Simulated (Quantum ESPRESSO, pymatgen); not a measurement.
## How much do settings move the PBEsol cell of LaMg?

The experiment: a structure determination of LaMg (Journal de Physique (Paris) 46 621 1985; from the Crystallography Open Database) gives coordinates of symmetry Pm-3m and, in the standard setting, a = 3.9600 Å; the temperature isn't stated. Of 2 other database entries left by a screen for date, conditions and known doubts (one for each paper, copies merged, outliers from papers on other subjects dropped), 2 agree within 0.3 % on the edges; their volumes differ by +0.4 to +0.8 %. The edges are given to two decimals, so volume errors under about 0.4 % aren't resolved. The calculations give a static lattice, without the thermal and zero-point expansion that the measured cell holds, so a cell somewhat smaller than measured can be the better one. The base settings aren't converged: a denser mesh moves the PBEsol volume by -0.3 %. Before PBEsol is judged against this, how far do numerical settings move its result?

Main program and level: Quantum ESPRESSO 7.5; plane-wave DFT, scalar-relativistic, without spin-orbit coupling; levels PBEsol, program as each step says.

### Step 1. The structure

It takes space group Pm-3m (No. 221, cubic). The conventional cell has a = 3.960 Å, b = 3.960 Å, c = 3.960 Å, α = 90.00°, β = 90.00°, γ = 90.00°. La has 8 Mg at 3.43 Å nearest. Nearest to Mg lie 8 La at 3.43 Å. Farther neighbours are not listed.

### Step 2. PBEsol, the base run (Quantum ESPRESSO, GBRV 1.5 ultrasoft)

The work starts with PBEsol at the base settings of this series. The cutoff is 544 eV.

The input, pw.in:

```
&control
  calculation = 'vc-relax'
  pseudo_dir = './'
  outdir = './tmp'
  disk_io = 'none'
  tstress = .true.
  tprnfor = .true.
  forc_conv_thr = 3.89e-04
  etot_conv_thr = 1.0e-4
  nstep = 60
/
&system
  ibrav = 0
  nat = 2
  ntyp = 2
  ecutwfc = 40
  ecutrho = 240
  occupations = 'smearing'
  smearing = 'fd'
  degauss = 0.00367
/
&electrons
  conv_thr = 1.0e-08
  mixing_beta = 0.4
  electron_maxstep = 120
/
&ions
/
&cell
  press_conv_thr = 0.15
/
ATOMIC_SPECIES
  La 138.905 la_pbesol_v1.uspp.F.UPF
  Mg 24.305 mg_pbesol_v1.4.uspp.F.UPF
CELL_PARAMETERS angstrom
  3.96000000 0.00000000 0.00000000
  0.00000000 3.96000000 0.00000000
  0.00000000 0.00000000 3.96000000
ATOMIC_POSITIONS crystal
  La 0.00000000 0.00000000 0.00000000
  Mg 0.50000000 0.50000000 0.50000000
K_POINTS automatic
  8 8 8 0 0 0
```

Command:

```bash
> OMP_NUM_THREADS=1 mpirun -n 4 pw.x -nk 4 -in pw.in > pw.x.log
```

The log of the run:

```text
Program PWSCF v.7.5 starts

     This program is part of the open-source Quantum ESPRESSO suite
     for quantum simulation of materials; please cite
         "P. Giannozzi et al., J. Phys.:Condens. Matter 21 395502 (2009);
         "P. Giannozzi et al., J. Phys.:Condens. Matter 29 465901 (2017);
         "P. Giannozzi et al., J. Chem. Phys. 152 154105 (2020);
          URL
     in publications or presentations arising from this work. More details at

     Parallel version (MPI & OpenMP), running on       4 processor cores
     Number of MPI processes:                 4
     Threads/MPI process:                     1

     MPI processes distributed on     1 nodes
     444985 MiB available memory on the printing compute node when the environment starts

     Current dimensions of program PWSCF are:
     Max number of different atomic species (ntypx) = 10
     Max number of k-points (npk) =  40000
     Max angular momentum in pseudopotentials (lmaxx) =  4
     Message from routine setup:
     using ibrav=0 with symmetry is DISCOURAGED, use correct ibrav instead

     K-points division:     npool     =       4
     Subspace diagonalization in iterative solution of the eigenvalue problem:
     a serial algorithm will be used

     G-vector sticks info
     --------------------
     sticks:   dense  smooth     PW     G-vecs:    dense   smooth      PW
     Sum        1085     717    221                26193    14243    2517

     Using Slab Decomposition

     bravais-lattice index     =            0
     lattice parameter (alat)  =       7.4833  a.u.
     unit-cell volume          =     419.0657 (a.u.)^3
     number of atoms/cell      =            2
     number of atomic types    =            2
     number of electrons       =        21.00
     number of Kohn-Sham states=           15
     kinetic-energy cutoff     =      40.0000  Ry
     charge density cutoff     =     240.0000  Ry
     scf convergence threshold =      1.0E-08
     mixing beta               =       0.4000
     number of iterations used =            8  plain     mixing
     energy convergence thresh.=      1.0E-04
     force convergence thresh. =      3.9E-04
     press convergence thresh. =      1.5E-01
     Exchange-correlation= SLA  PW   PSX  PSC
                           (   1   4  10   8   0   0   0)
     nstep                     =           60

     celldm(1)=   7.483315  celldm(2)=   0.000000  celldm(3)=   0.000000
     celldm(4)=   0.000000  celldm(5)=   0.000000  celldm(6)=   0.000000

     crystal axes: (cart. coord. in units of alat)
               a(1) = (   1.000000   0.000000   0.000000 )
               a(2) = (   0.000000   1.000000   0.000000 )
               a(3) = (   0.000000   0.000000   1.000000 )

     reciprocal axes: (cart. coord. in units 2 pi/alat)
               b(1) = (  1.000000  0.000000  0.000000 )
               b(2) = (  0.000000  1.000000  0.000000 )
               b(3) = (  0.000000  0.000000  1.000000 )

     PseudoPot. # 1 for La read from file:
     ./la_pbesol_v1.uspp.F.UPF
     Pseudo is Ultrasoft + core correction, Zval = 11.0
     Generated by new atomic code, or converted to UPF format
     Using radial grid of  995 points,  8 beta functions with:
                l(1) =   0
                l(2) =   0
                l(3) =   1
                l(4) =   1
                l(5) =   2
                l(6) =   2
                l(7) =   3
                l(8) =   3
     Q(r) pseudized with  8 coefficients,  rinner =    1.700   1.700   1.700
                                                       1.700   1.700   1.700
                                                       1.700

     PseudoPot. # 2 for Mg read from file:
     ./mg_pbesol_v1.4.uspp.F.UPF
     Pseudo is Ultrasoft, Zval = 10.0
     Generated by new atomic code, or converted to UPF format
     Using radial grid of  821 points,  7 beta functions with:
                l(1) =   0
                l(2) =   0
[...]
Q(r) pseudized with  8 coefficients,  rinner =    1.200   1.200   1.200
                                                       1.200   1.200

     atomic species   valence    mass     pseudopotential
     La               11.00   138.90500     La( 1.00)
     Mg               10.00    24.30500     Mg( 1.00)

     48 Sym. Ops., with inversion, found

   Cartesian axes

     site n.     atom                  positions (alat units)
         1        La     tau(   1) = (   0.0000000   0.0000000   0.0000000  )
         2        Mg     tau(   2) = (   0.5000000   0.5000000   0.5000000  )

     number of k points=    35  Fermi-Dirac smearing, width (Ry)=  0.0037
     [... k-point list left out ...]

     Dense  grid:    26193 G-vectors     FFT dimensions: (  40,  40,  40)

     Smooth grid:    14243 G-vectors     FFT dimensions: (  32,  32,  32)

     Estimated max dynamical RAM per process >      91.73 MB

     Estimated total dynamical RAM >     347.72 MB

     Check: negative core charge=   -0.000001

     Initial potential from superposition of free atoms

     starting charge      20.6704, renormalised to      21.0000

     negative rho (up, down):  7.653E-02 0.000E+00
     Starting wfcs are   25 randomized atomic wfcs

     total cpu time spent up to now is        1.1 secs

[...]
a(3) = (   0.000000   0.000000   0.988024 )

     reciprocal axes: (cart. coord. in units 2 pi/alat)
               b(1) = (  1.012121  0.000000  0.000000 )
               b(2) = (  0.000000  1.012121  0.000000 )
               b(3) = (  0.000000  0.000000  1.012121 )

     PseudoPot. # 1 for La read from file:
     ./la_pbesol_v1.uspp.F.UPF
     Pseudo is Ultrasoft + core correction, Zval = 11.0
     Generated by new atomic code, or converted to UPF format
     Using radial grid of  995 points,  8 beta functions with:
[...]
Q(r) pseudized with  8 coefficients,  rinner =    1.700   1.700   1.700
                                                       1.700   1.700   1.700
                                                       1.700

     PseudoPot. # 2 for Mg read from file:
     ./mg_pbesol_v1.4.uspp.F.UPF
     Pseudo is Ultrasoft, Zval = 10.0
     Generated by new atomic code, or converted to UPF format
     Using radial grid of  821 points,  7 beta functions with:
[...]
l(3) =   0
                l(4) =   1
                l(5) =   1
                l(6) =   2
                l(7) =   2
     Q(r) pseudized with  8 coefficients,  rinner =    1.200   1.200   1.200
                                                       1.200   1.200

     atomic species   valence    mass     pseudopotential
     La               11.00   138.90500     La( 1.00)
     Mg               10.00    24.30500     Mg( 1.00)

     48 Sym. Ops., with inversion, found

   Cartesian axes

     site n.     atom                  positions (alat units)
         1        La     tau(   1) = (   0.0000000   0.0000000   0.0000000  )
         2        Mg     tau(   2) = (   0.4940122   0.4940122   0.4940122  )

     number of k points=    35  Fermi-Dirac smearing, width (Ry)=  0.0037
     [... k-point list left out ...]

     Dense  grid:    25413 G-vectors     FFT dimensions: (  40,  40,  40)

     Smooth grid:    13805 G-vectors     FFT dimensions: (  30,  30,  30)

     Estimated max dynamical RAM per process >      89.85 MB

     Estimated total dynamical RAM >     340.79 MB

     Check: negative core charge=   -0.000001

     Initial potential from superposition of free atoms

     starting charge      20.6704, renormalised to      21.0000

[...]
Starting wfcs are   25 randomized atomic wfcs

[...]
per-process dynamical memory:    62.4 Mb

     Self-consistent Calculation

[...]
c_bands:  1 eigenvalues not converged
     c_bands:  3 eigenvalues not converged
     c_bands:  2 eigenvalues not converged
     c_bands:  4 eigenvalues not converged
     c_bands:  3 eigenvalues not converged
     c_bands:  3 eigenvalues not converged
     c_bands:  2 eigenvalues not converged
[...]
c_bands:  2 eigenvalues not converged
[...]
total energy              =    -227.32015293 Ry
[...]
iteration #  6     ecut=    40.00 Ry     beta= 0.40
     Davidson diagonalization with overlap
     ethr =  1.26E-08,  avg # of iterations =  3.9

[...]
total cpu time spent up to now is       24.3 secs

     total energy              =    -227.32015299 Ry
     estimated scf accuracy    <       0.00000072 Ry

     iteration #  7     ecut=    40.00 Ry     beta= 0.40
     Davidson diagonalization with overlap
     ethr =  3.43E-09,  avg # of iterations =  3.9

[...]
total cpu time spent up to now is       24.8 secs

     total energy              =    -227.32015323 Ry
     estimated scf accuracy    <       0.00000005 Ry

     iteration #  8     ecut=    40.00 Ry     beta= 0.40
     Davidson diagonalization with overlap
     ethr =  2.23E-10,  avg # of iterations =  4.5

     negative rho (up, down):  5.880E-02 0.000E+00

     total cpu time spent up to now is       25.3 secs

     total energy              =    -227.32015325 Ry
     estimated scf accuracy    <       0.00000002 Ry

     iteration #  9     ecut=    40.00 Ry     beta= 0.40
     Davidson diagonalization with overlap
     ethr =  1.17E-10,  avg # of iterations =  2.0

     negative rho (up, down):  5.880E-02 0.000E+00

     total cpu time spent up to now is       25.7 secs

     total energy              =    -227.32015325 Ry
     estimated scf accuracy    <          4.0E-10 Ry

     iteration # 10     ecut=    40.00 Ry     beta= 0.40
     Davidson diagonalization with overlap
     ethr =  1.91E-12,  avg # of iterations =  6.1

     negative rho (up, down):  5.881E-02 0.000E+00

     total cpu time spent up to now is       26.3 secs

     End of self-consistent calculation
     [... eigenvalues left out ...]
     the Fermi energy is     8.8400 ev

!    total energy              =    -227.32015325 Ry
     estimated scf accuracy    <          1.2E-11 Ry
     smearing contrib. (-TS)   =      -0.00165400 Ry
     internal energy E=F+TS    =    -227.31849925 Ry

     The total energy is F=E-TS. E is the sum of the following terms:
     one-electron contribution =    -112.04243190 Ry
     hartree contribution      =      58.81025729 Ry
     xc contribution           =     -65.41693045 Ry
     ewald contribution        =    -108.66939418 Ry

     convergence has been achieved in  10 iterations

     negative rho (up, down):  5.881E-02 0.000E+00

     Forces acting on atoms (cartesian axes, Ry/au):

     atom    1 type  1   force =     0.00000000    0.00000000    0.00000000
     atom    2 type  2   force =     0.00000000    0.00000000    0.00000000

     Total force =     0.000000     Total SCF correction =     0.000000

     Computing stress (Cartesian axis) and pressure

     negative rho (up, down):  5.881E-02 0.000E+00
          total   stress  (Ry/bohr**3)                   (kbar)     P=        0.08
   0.00000055   0.00000000   0.00000000            0.08        0.00        0.00
   0.00000000   0.00000055   0.00000000            0.00        0.08        0.00
   0.00000000   0.00000000   0.00000055            0.00        0.00        0.08

     Message from routine punch:
     Nothing written, as per user request (disk_io='none')

     [... timings left out ...]
=------------------------------------------------------------------------------=
   JOB DONE.
=------------------------------------------------------------------------------=
```

Wall time 28 s (4 MPI ranks of Arm Neoverse V2, shared host); peak memory 0.58 GiB; 1.8 min of CPU time.

The steps of the relaxation:

| step | energy less that of the first step (eV) | largest force (eV/Å) | volume (Å³) |
| --- | --- | --- | --- |
| 1 | 0.0000 | 0.0000 | 62.10 |
| 2 | -0.0027 | 0.0000 | 61.71 |
| 3 | -0.0058 | 0.0000 | 61.14 |
| 4 | -0.0083 | 0.0000 | 60.28 |
| 5 | -0.0086 | 0.0000 | 59.89 |
| 6 | -0.0085 | 0.0000 | 59.89 |

```
conventional cell, symmetrised  before  after  change
                         a (Å)   3.960  3.913  -1.2 %
                         b (Å)   3.960  3.913  -1.2 %
                         c (Å)   3.960  3.913  -1.2 %
              volume (Å³/atom)   31.05  29.95  -3.5 %
```

Final coordinates:

```
CELL_PARAMETERS angstrom
3.91258 0.00000 0.00000
0.00000 3.91258 0.00000
0.00000 0.00000 3.91258
ATOMIC_POSITIONS crystal
La 0.00000 0.00000 0.00000
Mg 0.50000 0.50000 0.50000
```

Quantum ESPRESSO ends a cell relaxation with one calculation on a basis chosen anew, whose energy isn't comparable with those of the walk. The program keeps the symmetry of the start, so no distortion to lower symmetry was tested.

Conventional cell: a = 3.9126 Å (-1.20 %); volume 29.947 Å³ an atom.

PBEsol: volume error -3.5 %.

### Step 3. PBEsol, k-mesh 4×4×4

This run takes the base input with another k-mesh, to see whether the cell has converged in Brillouin-zone sampling.

pw.in: that of step 2 with these lines changed.

```diff
@@ -42,2 +42,2 @@
 K_POINTS automatic
-  8 8 8 0 0 0
+  4 4 4 0 0 0
```

The log of the run:

```text
[banner, memory and clock lines left out]
Program PWSCF v.7.5 starts

          URL

     Message from routine setup:
     using ibrav=0 with symmetry is DISCOURAGED, use correct ibrav instead

     G-vector sticks info

     bravais-lattice index     =            0
     lattice parameter (alat)  =       7.4833  a.u.
     unit-cell volume          =     419.0657 (a.u.)^3
     number of atoms/cell      =            2
[...]
Computing stress (Cartesian axis) and pressure

     negative rho (up, down):  5.797E-02 0.000E+00
          total   stress  (Ry/bohr**3)                   (kbar)     P=        0.20
[...]
0.00000000   0.00000133   0.00000000            0.00        0.20        0.00
   0.00000000   0.00000000   0.00000133            0.00        0.00        0.20

     Message from routine punch:
     Nothing written, as per user request (disk_io='none')

     [... timings left out ...]
[key lines of the parts left out:]
!    total energy              =    -227.32382812 Ry
the Fermi energy is     8.9836 ev
convergence has been achieved in  11 iterations
```

Run time: 19 s. Hardware: 4 MPI ranks; peak memory 0.54 GiB; 75 s of CPU time.

Conventional cell: a = 3.8843 Å (-1.91 %); volume 29.302 Å³ an atom.

PBEsol, k-mesh 4×4×4: volume error -5.6 %, against -3.5 % for PBEsol; the edges move by 0.72 % at most.

### Step 4. PBEsol, cutoff 735 eV

This run takes the base input with another plane-wave cutoff, for wavefunctions and density alike. Stress converges more slowly with the basis than energy does, so cells feel a low cutoff first.

pw.in: that of step 3 with these lines changed.

```diff
@@ -15,4 +15,4 @@
   ntyp = 2
-  ecutwfc = 40
-  ecutrho = 240
+  ecutwfc = 54
+  ecutrho = 324
   occupations = 'smearing'
@@ -42,2 +42,2 @@
 K_POINTS automatic
-  4 4 4 0 0 0
+  8 8 8 0 0 0
```

The log of the run:

```text
[banner, memory and clock lines left out]
Program PWSCF v.7.5 starts

          URL

     Message from routine setup:
     using ibrav=0 with symmetry is DISCOURAGED, use correct ibrav instead

     G-vector sticks info

     bravais-lattice index     =            0
     lattice parameter (alat)  =       7.4833  a.u.
     unit-cell volume          =     419.0657 (a.u.)^3
     number of atoms/cell      =            2
[...]
Computing stress (Cartesian axis) and pressure

     negative rho (up, down):  5.978E-02 0.000E+00
          total   stress  (Ry/bohr**3)                   (kbar)     P=        0.04
[...]
0.00000000   0.00000027   0.00000000            0.00        0.04        0.00
   0.00000000   0.00000000   0.00000027            0.00        0.00        0.04

     Message from routine punch:
     Nothing written, as per user request (disk_io='none')

     [... timings left out ...]
[key lines of the parts left out:]
!    total energy              =    -227.32048531 Ry
the Fermi energy is     8.8407 ev
convergence has been achieved in  10 iterations
```

Elapsed: 46 s, on 4 MPI ranks; peak memory 0.8 GiB; 3 min of CPU time.

Conventional cell: a = 3.9124 Å (-1.20 %); volume 29.944 Å³ an atom.

PBEsol, cutoff 735 eV: volume error -3.6 %, against -3.5 % for PBEsol; the edges move by 0.00 % at most.

[end of part 1 of 2]

[Logs are printed without paths, hosts, clocks, repeated set-up lines and the standing remarks that a program may print on its own settings, such as how far it seeks lower states.]

[Hosts, paths, dates, database ids (printed as entryN), source tags and the programs' standing remarks are cut or masked in the printed files.]

[Quantum ESPRESSO's closing line is left out.]
